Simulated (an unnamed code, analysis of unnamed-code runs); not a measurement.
# Na_Mo in Na2MoO4 (Fd-3m), charge −4, part 2 of 2

Wanted: the geometry of Na_Mo at charge −4 in Na2MoO4 (Fd-3m), and the states that it brings. We take a cell of 56 host atoms with 1 Mo taken out and 1 Na put in.

unnamed code; plane-wave PAW DFT, PBEsol; relaxation and single points of a defect supercell at fixed charge in a uniform background.

So far: The starting structure; Relaxing the atoms, PBEsol.

## Step 3: Single point

Level of this step: plane-wave PAW DFT, PBEsol; single point of a charged defect supercell on the structure relaxed with PBEsol (unnamed code).

This run also reports how far each state near the gap is spread, and the spin density at the nuclei.

The input, qm4_M1.point/input.yaml:

```yaml
crystal:
  checkpoint: "../qm4_M1.relax_smeared.run"
  host: checkpoint
total_charge: -4
basis:
  ecutwfc: 420
  xc_grid: 2
hamiltonian:
  xc: pbesol
kpoints:
  mp_grid: { grid: [1, 1, 1] }
magnetization:
  spin_polarized: true
  initial_magnetization: 1
  spin_locking: { lock_magnetization: hard }
scf:
  occupations: { method: fermi_dirac, width: 0.01 }
  max_iter: 80
output:
  forces: true
  eigenvalues: true
  charged_corrections:
    epsilon: 2.94
    static_epsilon: 6.43
    defect_position: [0.5, 0.5, 0.5]
  eigenstates: { localisation: true }
  populations: true
  efg: {}
  band_densities: [{ bands: [v1, v1] }, { bands: [c1, c1] }]
  write_density: true
  write_potential: true
  volumetric_format: npy
checkpoint:
  read: "../qm4_M1.relax_smeared.run"
  write: "../qm4_M1.point.run"
  compress: false
  write_wavefunctions: false
  write_every: 100000
```

Started as:

```
> dft run input.yaml --threads 4 --pin off --max-ram 7536MiB --backend cpu --events-out ev --progress --plain --runs-dir out
```

Numbers of over 12 decimals in the logs are rounded to 6 here.

Output:

```text
[...]
Warning: at least one further symmetry operation maps every atom of the structure, as the run holds it, onto an atom to within 3.91e-5 (fractional), and is not used: no operation is sought that the atoms, as the run holds them, miss by more than 2.00e-5, [...]
crystal.checkpoint: the structure is that of <dir>, a `relax` run, at its step 9: its result, under pbesol at a charge of -4 e; 56 atoms read, 0 with a starting moment; crystal.structure_sha256 for this input is
Mo: output.efg is read without spin–orbit coupling, which moves field gradients at and beside such atoms by some per cent and up to a factor of two; PAW files take it under magnetization.noncollinear and magnetization.spin_orbit
[...]
Crystal: 56 atoms, lattice volume = 750.032 Å³
Basis set: ecut = 420 eV, 14771 PW (Γ), exchange–correlation on 128×128×128 points (8 copies of the dense FFT grid, shifted against one another)
Bands: 280, of which v1, the nominal top of the filled ones, is band 224 counted from 1 (223 counted from 0)
Symmetry: 1 space group operations
[...]
k-points: 1
[...]
Stability of the state it starts from, as read at its close in the collinear treatment: not read negative (Ritz values of 1 − χ₀K, real part plus size of imaginary part, from 0.23 to 0.27, by its mixing steps under no symmetry); [...]
Starting moments: Σ|m| = 1 μB on 56 of 56 sites; this step starts from the density that it was given
[...]
SCF iter   1: F=—  HF=-77315.252867 eV  |F-HF|=—  |Δ(HF+E_count)|=         —  Δρ=1.32e-6 (↑1.36e-7 ↓1.32e-6)  dr2=2.04e-8  dr2_m=2.85e-9  M=1.000 μB ∫|m|=1.185 μB  β_m=0.30  ethr=1.45e-11  ⟨swp⟩=3.0  Hψ=1360  notcnv=0
[...]
spin=Collinear: Resta preconditioning applied to the charge; magnetization (m = ρ↑ − ρ↓) channel mixes plain (no charge-response kernel on spin).
SCF iter   2: F=—  HF=-77315.252867 eV  |F-HF|=—  |Δ(HF+E_count)|=   2.76e-8  Δρ=1.80e-5 (↑3.92e-7 ↓1.80e-5)  dr2=3.77e-6  dr2_m=5.40e-7  M=1.000 μB ∫|m|=1.185 μB  β_m=0.16  ethr=4.57e-12  ⟨swp⟩=6.0  Hψ=2202  notcnv=0  recentre
SCF iter   3: F=-77315.252867 eV  HF=-77315.252867 eV  |F-HF|=1.39e-8  |Δ(HF+E_count)|=   2.77e-8  Δρ=1.18e-6 (↑1.15e-7 ↓1.18e-6)  dr2=1.65e-8  dr2_m=2.28e-9  M=1.000 μB ∫|m|=1.185 μB  ethr=4.57e-12  ⟨swp⟩=4.0  Hψ=2325  notcnv=0
SCF 1 converged in 3 iterations: F = -77315.252867 eV  dr2 = 1.65e-8
[...]
SCF converged after 3 iterations
[...]
Magnetization: 1.0000 μB (224.0000 up, 223.0000 down)
Absolute magnetization: 1.1860 μB (∫|ρ↑−ρ↓|, with the PAW one-centre terms)
[...]
Per-site moments (μB) at R_I (Å): [(-0.000111142, 0.962696), (0.00100737, 0.863232), (0.00100659, 0.864989), [... 53 left out ...]
Free energy (F): -77315.252867 eV
[...]
Internal energy: -77315.237597 eV  (E = F + TS)
E sigma→0 (E₀):  -77315.245232 eV
Entropy (-TS):   -0.015270 eV (-0.273 meV/atom)
Fermi energy:    6.899417 (↑ 7.243880, ↓ 6.899417) eV
[...]
--- Forces (eV/Å), atoms counted from 1 ---
  atom   1  Na    -0.00007729    -0.00023658    -0.00009576
  atom   2  Na    -0.00038081     0.00013495     0.00003229
  [... 1 atom left out ...]
  atom   4  Na     0.00014543    -0.00013332     0.00031832
  [... 3 atoms left out ...]
  atom   8  Na     0.00006513    -0.00054190     0.00023812
  atom   9  Na    -0.00005062     0.00019158    -0.00006293
  atom  10  Na    -0.00017653    -0.00038557    -0.00017410
  [... 3 atoms left out ...]
  atom  14  Na    -0.00010044    -0.00025924    -0.00012418
  [... 5 atoms left out ...]
  atom  20  Na     0.00034092     0.00020642     0.00001719
  [... 9 atoms left out ...]
  atom  30  O     -0.00020094     0.00085128    -0.00024510
  [... 5 atoms left out ...]
  atom  36  O      0.00079347     0.00022983    -0.00002785
  [... 2 atoms left out ...]
  atom  39  O      0.00029393    -0.00055105    -0.00013819
  [... 9 atoms left out ...]
  atom  49  O     -0.00068615     0.00007839     0.00006868
  [... 7 atoms left out ...]
  max |Σ_I F_I| component: 2.44e-5 eV/Å
--- PAW observables at the nuclei: V_zz in 10²¹ V/m², potentials from the cell's mean, atoms counted from 1 ---
  [... 6 lines on atoms farther from the defect left out ...]
  atom   4  Na V_zz =    -2.277368   η = 0.3754   by run symmetry: allowed
            electrostatic potential = -978.907105 V   contact ρ = 5876.865095 e/Å³   contact ρ_s (e/Å³): all electrons +0.019586, valence +0.020903
  [... 6 lines on atoms farther from the defect left out ...]
  atom   8  Na V_zz =    -2.278515   η = 0.3752   by run symmetry: allowed
[...]
atom   9  Na V_zz =    -2.278352   η = 0.3752   by run symmetry: allowed
[...]
atom  10  Na V_zz =    -2.278081   η = 0.3751   by run symmetry: allowed
[...]
atom  14  Na V_zz =    -2.278311   η = 0.3752   by run symmetry: allowed
[...]
atom  20  Na V_zz =    +0.005309   η = 0.3214   by run symmetry: allowed
[...]
atom  30  O  V_zz =    +5.688163   η = 0.0955   by run symmetry: allowed
[...]
atom  36  O  V_zz =    +5.690338   η = 0.0955   by run symmetry: allowed
[...]
atom  39  O  V_zz =    +5.687134   η = 0.0962   by run symmetry: allowed
[...]
atom  49  O  V_zz =    +5.688164   η = 0.0951   by run symmetry: allowed
[...]
--- Charged-cell corrections in eV (Makov–Payne, q = -4.000 e, ε = 2.940 of the electrons, 6.430 with the ions) ---
[...]
E_corr1          = +12.236000  (monopole, q²α_M/2εL)
  F Makov-Payne    = n/a  (the rows are of the electrons' constant alone; dft place-levels tells what screens the charge)
[...]
--- Band table (eV) ---
[...]
--- Löwdin populations: 56 sites ---
  site symbol       q [e]    m [muB]
     0     Na      8.2755    -0.0005
     1     Na      8.2931    -0.0034
  [... 1 atom left out ...]
     3     Na      8.2929    -0.0015
  [... 3 atoms left out ...]
     7     Na      8.2929    -0.0015
     8     Na      8.2929    -0.0015
     9     Na      8.2929    -0.0015
  [... 3 atoms left out ...]
    13     Na      8.2929    -0.0015
  [... 5 atoms left out ...]
    19     Na      8.3172    -0.0071
  [... 9 atoms left out ...]
    29      O      7.1484     0.2731
  [... 5 atoms left out ...]
    35      O      7.1483     0.2732
  [... 2 atoms left out ...]
    38      O      7.1483     0.2732
  [... 9 atoms left out ...]
    48      O      7.1484     0.2731
  [... 7 atoms left out ...]
  spilling = 0.005137 (of n_electrons = 447.000000)
--- Band densities, each state counted as filled ---
  window                                       electrons  max residual (eV)  cut levels
  bands: [v1, v1]                    1.000000 + 1.000000             4.9e-9           1
  bands: [c1, c1]                    1.000000 + 1.000000             1.5e-7           0
```

It took 15 s on 4 threads of Arm Neoverse V2, shared host; peak memory 1.4 GiB; 55 s of CPU time.

From eigenstates.tsv, first k-point; energies on the run's zero. The participation number counts the atoms that a state is spread over, of 56; bands count from 0.

```csv
spin,band,energy (eV),occupation,participation,largest share on,share
down,218,6.838,1.00,5.6,O49,0.22
down,219,6.839,1.00,5.5,O36,0.24
down,220,6.839,1.00,5.5,O30,0.24
down,221,6.860,0.98,5.2,O36,0.22
down,222,6.899,0.51,5.3,O36,0.23
down,223,6.899,0.51,5.3,O30,0.23
down,224,7.826,0.00,16.5,Mo19,0.14
down,225,7.829,0.00,16.9,Mo17,0.11
down,226,7.874,0.00,12.0,Mo24,0.15
down,227,7.874,0.00,12.0,Mo22,0.15
down,228,7.874,0.00,12.1,Mo21,0.14
up,218,6.411,1.00,5.5,O39,0.22
up,219,6.411,1.00,5.5,O30,0.22
up,220,6.642,1.00,5.2,O30,0.22
up,221,6.652,1.00,5.3,O36,0.23
up,222,6.652,1.00,5.3,O30,0.24
up,223,6.655,1.00,5.4,O49,0.22
up,224,7.828,0.00,16.5,Mo19,0.14
up,225,7.832,0.00,16.9,Mo17,0.10
up,226,7.874,0.00,11.9,Mo24,0.15
up,227,7.874,0.00,11.9,Mo22,0.15
up,228,7.875,0.00,12.0,Mo21,0.14
```

Löwdin populations of the atoms near the centre, and their excess over far atoms of the same element, which can also hold differences between inequivalent host sites (the log counts sites from 0):

```csv
atom,distance from the centre (Å),electrons,excess
Na20,0.00,8.317,0.042
O36,2.21,7.148,0.435
O30,2.21,7.148,0.435
O49,2.21,7.148,0.435
O39,2.21,7.148,0.435
Na8,3.70,8.293,0.017
Na10,3.70,8.293,0.017
Na4,3.70,8.293,0.017
```

The largest moments in the atoms' spheres: O36 0.22, O39 0.22, O30 0.22, O49 0.22, Mo18 0.00, Mo17 0.00 μB.

Contact couplings A = (2/3) μ0 ge μB gN μN ρs / (2S h), for each element's most abundant magnetic isotope:

```csv
atom,isotope,distance from the centre (Å),contact spin density (e/Å³),A (MHz)
Na20,23Na,0.00,-0.0745,-13.1
O36,17O,2.21,0.0489,-4.4
O39,17O,2.21,0.0489,-4.4
O49,17O,2.21,0.0488,-4.4
O30,17O,2.21,0.0488,-4.4
Na7,23Na,3.70,0.0197,3.4
Na14,23Na,3.70,0.0196,3.4
Na4,23Na,3.70,0.0196,3.4
Na9,23Na,3.70,0.0195,3.4
Na13,23Na,3.70,0.0195,3.4
```

Spin density in the ac plane at fractional y = 0.500, through the centre, with atoms of Mo and Na within 0.45 Å of it.

Ten even steps from '0' (-1.89 × 1e-3 e/Å³) to '9' (2.69 × 1e-3 e/Å³), each cell a mean:
```
0123444444433334444443310
0234444444433334444444331
3344444344333333433444433
3444433333333333333344444
4444333333333333333334444
4443333333222223333333444
4443334443222223344433344
4443345675322224676443344
4443346898422235997543344
3333335787433335786433333
3333322333333333332223333
3333210001221132100123333
3333221112332232211123333
3333333565433334664333333
4433345897433336997533334
4443345887322225887543344
4443344554222223455433344
4443333333222222333333344
4444333333332233333333444
4444433333333333333334444
3344443333333333333344443
1334444444333334444444432
0133444444433334444444320
0023444444433344444443310
```
Columns run along a (9.1 Å), rows up along c (9.1 Å). Atoms in or near the plane, at fractional coordinates: Mo at (0.00, 0.00), Na at (0.50, 0.50).

Valence density in the ac plane at fractional y = 0.500, through the centre, with atoms of Mo and Na within 0.45 Å of it. It is the smooth field of the valence electrons, not physical close to the nuclei.

Ten steps, logarithmic in the rise over the least value, from '0' (0 e/Å³) to '9' (17 e/Å³), each cell a mean:
```
7742100000000000000001357
6532100000000000000001245
2222100000000000000001222
1111000000000000000001111
0000000000000000000000000
0000000000000000000000000
0000000000000000000000000
0000000000000000000000000
0000000000000000000000000
0000000000012210000000000
0000000000157630000000000
0000000000279951000000000
0000000000269841000000000
0000000000024410000000000
0000000000000000000000000
0000000000000000000000000
0000000000000000000000000
0000000000000000000000000
0000000000000000000000000
0111000000000000000000110
1111100000000000000001121
4322100000000000000001234
7642100000000000000001256
7752000000000000000001367
```
Columns run along a (9.1 Å), rows up along c (9.1 Å). Atoms in or near the plane, at fractional coordinates: Mo at (0.00, 0.00), Na at (0.50, 0.50).

Electrostatic potential energy in the ac plane at fractional y = 0.500, through the centre, with atoms of Mo and Na within 0.45 Å of it. With pseudopotentials it is smooth inside the atoms' cores, unlike the true potential.

Values in eV, 13 rows by 16 columns, each cell a mean:
```
-37 -19   5   9   9   8   7   7   7   7   8   9  10   7  -8 -34
 -4   4   8  10   9   7   7   7   7   7   7   9  10   9   6  -1
  9  10  10  10  10   9   9   9   9   9   9  10  10  10  10   9
  9   9   9  10  11  12  12  12  12  12  12  12  11   9   9   9
  8   7   7   9  12  13  12  11  11  12  13  12  10   8   7   8
  7   7   7   9  12  12   9  -6 -13   6  12  12  10   8   7   7
  7   7   8  10  12  12   6 -28 -37  -2  11  12  10   8   7   7
  7   7   7   9  12  12  11   3   0   9  12  12  10   8   7   7
  8   8   8  10  12  13  13  12  12  12  13  12  10   8   7   8
  9   9  10  10  11  11  11  11  11  11  11  11  11  10   9   9
  8   9  10  10  10   9   8   9   9   8   8   9  10  10   9   8
-14  -1   7  10   9   8   7   7   7   7   7   9  10   9   3 -11
-39 -24   4   9   9   8   7   7   7   7   8   9   9   7 -12 -38
```
Columns run along a (9.1 Å; values clipped at the 3rd and 97th percentile), rows up along c (9.1 Å). Atoms in or near the plane, at fractional coordinates: Mo at (0.00, 0.00), Na at (0.50, 0.50).

## Step 4: Outcome

```json
{
 "charge": "−4",
 "total moment": "1.00 μB, locked in the input",
 "energy gained in the first finished relaxation of this state as set up": "6.95 eV, from the randomly displaced start",
 "largest displacement from the ideal sites": "0.44 Å",
 "neighbours of Na20": "O 2.21, O 2.21, O 2.21, O 2.21, Na 3.70, Na 3.70, Na 3.70, Na 3.70, Na 3.70, Na 3.70, Na 3.70, Na 3.70, Na 3.72, Na 3.72 Å",
 "move of Na20 off its site": "0.00 Å",
 "states at the filling edge": "filled in part",
 "largest moment in an atom's sphere": "0.22 μB on O36; 3 others come within a tenth of that"
}
```

In words: At charge −4 the cell relaxes by 6.95 eV from its start (a figure that depends in part on that start) in its first finished relaxation; after the last one (PBEsol) atoms stand up to 0.44 Å from the ideal sites. The energy fell by 6.946 eV from the randomly displaced start; against the sites as typed, O49 ends farthest off, by 0.44 Å, once the mean shift is taken out. Under PBEsol at the zone centre alone, some levels at the filling edge are filled in part, under a smearing of 0.01 eV. What this leaves open: sampling at the zone centre alone can move energies of charged and open-shell states by tenths of an eV or more in cells of this size; PBEsol makes the gap too small and tends to spread out bound carriers.

[Logs are printed without paths, hosts, clocks, repeated set-up lines and the standing remarks that a program may print on its own settings, such as how far it seeks lower states.]

[Hosts, paths, dates, database ids (printed as entryN), source tags and the programs' standing remarks are cut or masked in the printed files.]

[A defect's name tells the site on which it was built; relaxed atoms can leave that site.]

[For some hosts the program warned that the k-mesh of the response run may be too coarse for force constants and the static dielectric constant; such warnings are not shown here.]
